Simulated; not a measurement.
# Quasiparticle gap of V2O5 (Pmmn)

How far does one-shot GW move the LDA gap of V2O5 (Pmmn)?

Main program and level: unnamed code; LDA, then G0W0 on it, plane waves, PAW.

**Experimental background.**

- Gap 2.3 eV: optical gap from absorption; optical absorption; bulk crystal (literature value) (quoted in “Valence band excitations in V2O5”, 1999, arxiv:cond-mat/9912400).

- Gap 2.08 eV: direct optical gap from [F(R)hv]^2 plot, sample synthesized at 100 C; UV-vis diffuse reflectance, Kubelka-Munk; 300 K; powder (hydrothermal at 100 C then calcined; particles about 340 nm) (“Impact of reaction temperatures on the particle size of V2O5 synthesized by facile hydrothermal technique and their auspicious photocatalytic performance in dye degradation”, 2022, arxiv:2205.04046).

- Gap 2.15 eV: direct optical gap from [F(R)hv]^2 plot, sample synthesized at 200 C; UV-vis diffuse reflectance, Kubelka-Munk; 300 K; powder (hydrothermal at 200 C then calcined) (“Impact of reaction temperatures on the particle size of V2O5 synthesized by facile hydrothermal technique and their auspicious photocatalytic performance in dye degradation”, 2022, arxiv:2205.04046).

- Gap 2.24 eV: optical gap from transmission; optical transmission; bulk crystal (literature value) (quoted in “Valence band excitations in V2O5”, 1999, arxiv:cond-mat/9912400).

- Gap 2.38 eV: optical gap from reflectance; optical reflectance; bulk crystal (literature value) (quoted in “Valence band excitations in V2O5”, 1999, arxiv:cond-mat/9912400).

This is a selection; 1 further report is not listed.

Report form: the programs' logs are mostly left out.

## 1. The structure

It takes space group Pmmn (No. 59, orthorhombic). Conventional cell: a = 3.564 Å, b = 11.512 Å, c = 4.368 Å, α = 90.00°, β = 90.00°, γ = 90.00°. V has 5 O at 1.58 to 2.02 Å nearest. Nearest to O lie 1 V at 1.58 Å. O has 3 V at 1.88 to 2.02 Å nearest. Nearest to O lie 2 V at 1.78 Å. Farther neighbours and most contacts between anions are not listed.

Structure file:

```cif
data_structure
_symmetry_space_group_name_H-M 'Pmmn:1'
_symmetry_Int_Tables_number 59
_cell_length_a 3.5640
_cell_length_b 11.5120
_cell_length_c 4.3680
_cell_angle_alpha 90.000
_cell_angle_beta 90.000
_cell_angle_gamma 90.000
_cell_volume 179.21
loop_
_atom_site_label
_atom_site_type_symbol
_atom_site_symmetry_multiplicity
_atom_site_Wyckoff_symbol
_atom_site_fract_x
_atom_site_fract_y
_atom_site_fract_z
_atom_site_occupancy
V1 V 4 e 0.00000 0.85118 0.10830 1
O1 O 4 e 0.00000 0.85430 0.46900 1
O2 O 4 e 0.00000 0.68110 0.99700 1
O3 O 2 a 0.00000 0.00000 0.99900 1
```

The cell and positions come from the Crystallography Open Database and are kept as given unless a step says otherwise. The default PAW set here is soft_2. Its files were made with PBE.

## 2. The LDA band structure

Levels along a band path, at the cheap level, show where the edges lie and whether the meshes to come will hold them.

This step: DFT, LDA, plane waves, PAW.

input.yaml

```yaml
crystal:
  lattice:
    - [3.564, 0.0, 0.0]
    - [0.0, 11.512, 0.0]
    - [0.0, 0.0, 4.368]
  atoms:
    - { symbol: V, position: [0.0, 0.85118, 0.1083] }
    - { symbol: V, position: [0.0, 0.14882, 0.1083] }
    - { symbol: V, position: [0.5, 0.35118, 0.8917] }
    - { symbol: V, position: [0.5, 0.64882, 0.8917] }
    - { symbol: O, position: [0.0, 0.8543, 0.469] }
    - { symbol: O, position: [0.0, 0.1457, 0.469] }
    - { symbol: O, position: [0.5, 0.3543, 0.531] }
    - { symbol: O, position: [0.5, 0.6457, 0.531] }
    - { symbol: O, position: [0.0, 0.6811, 0.997] }
    - { symbol: O, position: [0.0, 0.3189, 0.997] }
    - { symbol: O, position: [0.5, 0.1811, 0.003] }
    - { symbol: O, position: [0.5, 0.8189, 0.003] }
    - { symbol: O, position: [0.0, 0.0, 0.999] }
    - { symbol: O, position: [0.5, 0.5, 0.001] }
kpoints:
  mp_grid: { grid: [6, 2, 6] }
  band_path:
    path:
      - [[0.0, 0.0, 0.0], [0.5, 0.0, 0.0], [0.5, 0.5, 0.0], [0.0, 0.5, 0.0], [0.0, 0.0, 0.0], [0.0, 0.0, 0.5], [0.5, 0.0, 0.5], [0.5, 0.5, 0.5], [0.0, 0.5, 0.5], [0.0, 0.0, 0.5]]
      - [[0.5, 0.0, 0.0], [0.5, 0.0, 0.5]]
      - [[0.0, 0.5, 0.0], [0.0, 0.5, 0.5]]
      - [[0.5, 0.5, 0.0], [0.5, 0.5, 0.5]]
    npoints: 10
hamiltonian:
  xc: lda
scf:
  occupations: { method: fermi_dirac, width: 0.02 }
  n_extra_bands: 8
output:
  eigenvalues: true
  forces: true
  stress: true
  write_density: true
  write_potential: true
  elf: true
  volumetric_format: npy
```

Started as:

```bash
$ dft run input.yaml --threads 3 --pin off --max-ram 92160MiB --backend cuda --events-out ev --progress --plain --runs-dir out --devices 1 --max-vram 13GiB  # rebuilt from the run's record
```

Elapsed: 21 s, on 1 × NVIDIA H100 80GB HBM3 (shared by 6 runs) with 3 threads of AMD EPYC 7R13 (Zen 3), shared host; peak memory 1.1 GiB; 51 s of CPU time.

Numbers from this step:

| Property | Result |
| --- | --- |
| pressure | -5.890 GPa |
| filled bands | 56 |
| gap | 1.730 eV |
| valence top at | k = (0.450, 0.000, 0.500) |
| conduction bottom at | Γ |
| least direct gap | 1.989 eV |

The gap is indirect, with the least direct gap 0.26 eV higher. The pressure of -6 GPa says that this functional would shrink the cell; it is kept.

Electronic bands along the path, in eV, zero at the top of the highest nominally filled band:

```
    point  band 53  band 54  band 55  band 56  band 57  band 58  band 59  band 60
        Γ    -0.95    -0.78    -0.69    -0.63     1.73     1.89     3.21     3.31
  halfway    -0.77    -0.70    -0.46    -0.45     2.02     2.24     3.14     3.14
        X    -0.71    -0.71    -0.61    -0.61     2.28     2.28     2.98     2.98
  halfway    -0.68    -0.68    -0.57    -0.57     2.31     2.31     2.97     2.97
        S    -0.67    -0.67    -0.53    -0.53     2.35     2.35     2.96     2.96
  halfway    -0.80    -0.80    -0.46    -0.46     2.16     2.16     3.15     3.15
        Y    -0.78    -0.78    -0.69    -0.69     1.80     1.80     3.26     3.26
  halfway    -0.89    -0.74    -0.70    -0.66     1.75     1.86     3.23     3.30
        Γ    -0.95    -0.78    -0.69    -0.63     1.73     1.89     3.21     3.31
  halfway    -0.85    -0.62    -0.50    -0.40     1.79     1.96     3.25     3.34
        Z    -0.71    -0.41    -0.26    -0.13     1.86     2.03     3.30     3.36
  halfway    -0.28    -0.28    -0.15    -0.10     2.07     2.23     3.16     3.20
        U    -0.18    -0.18     0.00     0.00     2.31     2.31     3.08     3.08
  halfway    -0.10    -0.10     0.00     0.00     2.33     2.33     3.06     3.06
        R    -0.06    -0.06    -0.01    -0.01     2.36     2.36     3.04     3.04
  halfway    -0.22    -0.22    -0.12    -0.12     2.16     2.16     3.19     3.19
        T    -0.57    -0.57    -0.19    -0.19     1.94     1.94     3.33     3.33
  halfway    -0.70    -0.45    -0.24    -0.15     1.88     2.00     3.31     3.35
        Z    -0.71    -0.41    -0.26    -0.13     1.86     2.03     3.30     3.36
jump to X    -0.71    -0.71    -0.61    -0.61     2.28     2.28     2.98     2.98
  halfway    -0.44    -0.44    -0.30    -0.30     2.29     2.29     3.03     3.03
        U    -0.18    -0.18     0.00     0.00     2.31     2.31     3.08     3.08
jump to Y    -0.78    -0.78    -0.69    -0.69     1.80     1.80     3.26     3.26
  halfway    -0.70    -0.70    -0.44    -0.44     1.87     1.87     3.30     3.30
        T    -0.57    -0.57    -0.19    -0.19     1.94     1.94     3.33     3.33
jump to S    -0.67    -0.67    -0.53    -0.53     2.35     2.35     2.96     2.96
```

Valence density in the bc plane at fractional x = 0.000, with atoms of V and O within 0.2 Å of it. It is the smooth field of the valence electrons, not physical close to the nuclei.

Values in e/Å³, 7 rows by 16 columns, each cell a mean:
```
 3  1  1  0  2  3  0  0  0  0  2  3  0  1  1  2
 0  0  0  0  0  0  0  0  0  0  0  0  0  0  0  0
 0  0  2  0  0  0  0  0  0  0  0  0  0  1  1  0
 0  1  6  1  0  0  0  0  0  0  0  0  0  5  3  0
 0  1  3  1  0  0  0  0  0  0  0  0  0  3  1  0
 1  2  8  2  0  1  0  0  0  0  0  1  1  7  3  1
 4  2 10  2  2  5  1  0  0  0  3  4  1  9  4  3
```
Columns run along b (11.5 Å), rows up along c (4.4 Å). Atoms in or near the plane, at fractional coordinates: V at (0.85, 0.11), V at (0.15, 0.11), O at (0.85, 0.47), O at (0.15, 0.47), O at (0.68, 0.00), O at (0.32, 0.00), O at (0.00, 0.00).

ELF in the bc plane at fractional x = 0.000, with atoms of V and O within 0.2 Å of it. It is the smooth field of the valence electrons, not physical close to the nuclei.

Ten even steps from '0' (0.00) to '9' (0.86), each cell a mean:
```
79625523886884000016977961363388
99510002689973000014899841000279
74101100256531000002466410010026
10147741011100000000011002576201
00599984000000000000000016999720
02797797200000000000000048978950
02795697200000000000000048847950
01577775100000000000000026878730
31134431124310000001243212454212
85258861378852000003788613787337
88468883699983000016999944888469
48558863874884000027965953887377
```
Columns run along b (11.5 Å), rows up along c (4.4 Å). Atoms in or near the plane, at fractional coordinates: V at (0.85, 0.11), V at (0.15, 0.11), O at (0.85, 0.47), O at (0.15, 0.47), O at (0.68, 0.00), O at (0.32, 0.00), O at (0.00, 0.00).

## 3. G0W0 on the 4×2×4 mesh

Now the one-shot GW correction: screening in the RPA, then the self-energy of the levels asked for.

This step: G0W0 on LDA, plane waves, PAW.

input.yaml, the sections that differ from step 2:

```yaml
kpoints:
  mp_grid: { grid: [4, 2, 4] }
scf:
  occupations: { method: fixed }
gw:
  n_empty_bands: 982
  ecut_chi: 180.0
  qp_bands: [v4, c4]
  qp_kpoints: band_edges
  screening: { model: contour_deformation }
# crystal, hamiltonian: as in step 2
# output: removed
```

Run time: 3.3 min. Hardware: 1 × NVIDIA H100 80GB HBM3 (shared by 6 runs) with 3 threads; peak memory 4.9 GiB.

This step gave:

```
bands summed                                 : 1038
RPA ε∞ on this mesh (eigenvalues)            : 3.734, 5.937, 6.457
plane waves in the screening matrix          : 979
q-points in the mesh                         : 32
G0W0 gap on the mesh                         : 3.571 eV
k of the valence top                         : -0.5, 0, -0.5
k of the conduction bottom                   : 0, 0, 0
starting gap on the mesh                     : 1.731 eV
Z at the valence top                         : 0.6888
Z at the conduction bottom                   : 0.6972
least direct G0W0 gap on the computed points : 3.824 eV
```

The gap on the mesh goes from 1.73 eV to 3.57 eV, a correction of +1.84 eV. Between the two edge states, bare exchange in place of the xc potential would open the gap by 13.30 eV, and correlation takes back 11.46 eV.

Limits: finite bands, cutoff and mesh; no spin polarisation; d states lean on the start; coarse k mesh. v1 is the top filled band, c1 the lowest empty one. Levels before and after the correction, in eV, zero at the valence-band top of each column:

|  | conduction bottom | valence top |
| --- | --- | --- |
| Kohn-Sham | 1.73 | 0.00 |
| G0W0 | 3.57 | 0.00 |

|  | level | occupation | energy (eV) |
| --- | --- | --- | --- |
| Kohn-Sham | Γ v3 | 2 | -0.775 |
| Kohn-Sham | Γ v2 | 2 | -0.690 |
| Kohn-Sham | Γ v1 | 2 | -0.628 |
| Kohn-Sham | Γ c1 | 0 | 1.731 |
| Kohn-Sham | Γ c2 | 0 | 1.888 |
| Kohn-Sham | Γ c3 | 0 | 3.213 |
| Kohn-Sham | (-0.5 0 -0.5) v3 | 2 | -0.178 |
| Kohn-Sham | (-0.5 0 -0.5) v2-v1 | 2 | 0.000 |
| Kohn-Sham | (-0.5 0 -0.5) c1-c2 | 0 | 2.309 |
| Kohn-Sham | (-0.5 0 -0.5) c3 | 0 | 3.083 |
| G0W0 | Γ v3 | 2 | -0.776 |
| G0W0 | Γ v2 | 2 | -0.658 |
| G0W0 | Γ v1 | 2 | -0.581 |
| G0W0 | Γ c1 | 0 | 3.571 |
| G0W0 | Γ c2 | 0 | 3.677 |
| G0W0 | Γ c3 | 0 | 4.904 |
| G0W0 | (-0.5 0 -0.5) v3 | 2 | -0.146 |
| G0W0 | (-0.5 0 -0.5) v2-v1 | 2 | 0.000 |
| G0W0 | (-0.5 0 -0.5) c1-c2 | 0 | 4.084 |
| G0W0 | (-0.5 0 -0.5) c3 | 0 | 4.863 |

Mean over the mesh in bins of 0.25 1/Å. The static inverse dielectric function, diagonal by length of q+G:

```csv
length of q+G (Å⁻¹),"static inverse dielectric function, diagonal"
0.32,0.235
0.51,0.248
0.73,0.306
1.24,0.451
1.50,0.527
1.77,0.598
2.00,0.649
2.51,0.743
2.76,0.778
3.01,0.807
3.26,0.832
3.75,0.869
4.00,0.884
4.25,0.897
4.50,0.909
5.00,0.929
5.25,0.937
5.50,0.945
5.75,0.952
6.25,0.964
6.50,0.969
6.75,0.973
```

The parts of the quasiparticle energy at the two band edges (eV; QP = start + Σx + Σc − Vxc):

```
 run               edge  start      Σx     Σc     Vxc     Z    QP
G0W0        valence top   3.86  -25.97   4.38  -21.20  0.69  3.47
G0W0  conduction bottom   5.59  -15.75  -7.08  -24.28  0.70  7.04
```

## 4. What came out

```yaml
lda_gap: 1.73 eV, indirect
g0w0_gap_on_the_mesh: 3.57 eV, from k = (-0.500, 0.000, -0.500) to k = Γ
gw_settings: 4×2×4 mesh, 982 empty bands, screening to 180 eV
known_limits: not at the basis limit; no spin polarisation; d states lean on the start; coarse k mesh
```

**Reading.** G0W0 changes the gap by +1.84 eV, from 1.73 eV to 3.57 eV on the mesh: the valence edge shifts by −0.39 eV and the conduction edge by +1.45 eV on the run's own scale. Z is 0.69 and 0.70 at the edges. The GW step took 3.3 min, about 9.5 times the 21 s of the LDA step. Bands and cutoff are finite, so the gap is not at the basis limit. The miss can reach some tenths of an eV and take either sign; the mesh is an error of its own. Against experiment, by G0W0@LDA: the gap of 3.57 eV lies +1.27 eV from the measured 2.3 eV (optical, quoted 1999); the direct gap of 3.82 eV lies +1.74 eV from the measured 2.08 eV (direct, 300 K, 2022); the direct gap of 3.82 eV lies +1.67 eV from the measured 2.15 eV (direct, 300 K, 2022); the gap of 3.57 eV lies +1.33 eV from the measured 2.24 eV (optical, quoted 1999); the gap of 3.57 eV lies +1.19 eV from the measured 2.38 eV (optical, quoted 1999). An exciton line or allowed optical edge lies below the quasiparticle gap by the binding energy; a forbidden edge can push the onset above it. The calculation has static nuclei and no excitons; a measured gap holds zero-point and thermal motion, which mostly lowers it. A miss this large is more than these effects usually give: tightly bound excitons can cover part of it, absorption edges can read low, one-shot GW can overshoot, and the runs shown don't tell these apart. The 4×2×4 mesh is coarse for this cell (its supercell is 14 Å along the shortest edge). The RPA ε∞ on it, from the LDA start, is 3.73, 5.94 and 6.46; such meshes misread the long-range screening, most where the gap is narrow. The runs have no spin polarisation. For a closed low-spin shell that is the natural state; where a d or f shell is open it is a constraint, and the gap is then not the crystal's own. With d states at the gap, one-shot GW leans hard on its start.

[Paths, hosts, dates, memory and timing lines, banners, echoed tables and standing remarks are left out of the program output.]

[Logs are printed without paths, hosts, clocks, repeated set-up lines and the standing remarks that a program may print on its own settings, such as how far it seeks lower states.]

[Runs of the session that timed out or met a known fault of the program may be left out.]

[Cells called generated may have been cut or substituted from an entry of the Crystallography Open Database or the Materials Project.]

[Hosts, paths, dates, database ids (printed as entryN), source tags and the programs' standing remarks are cut or masked in the printed files.]
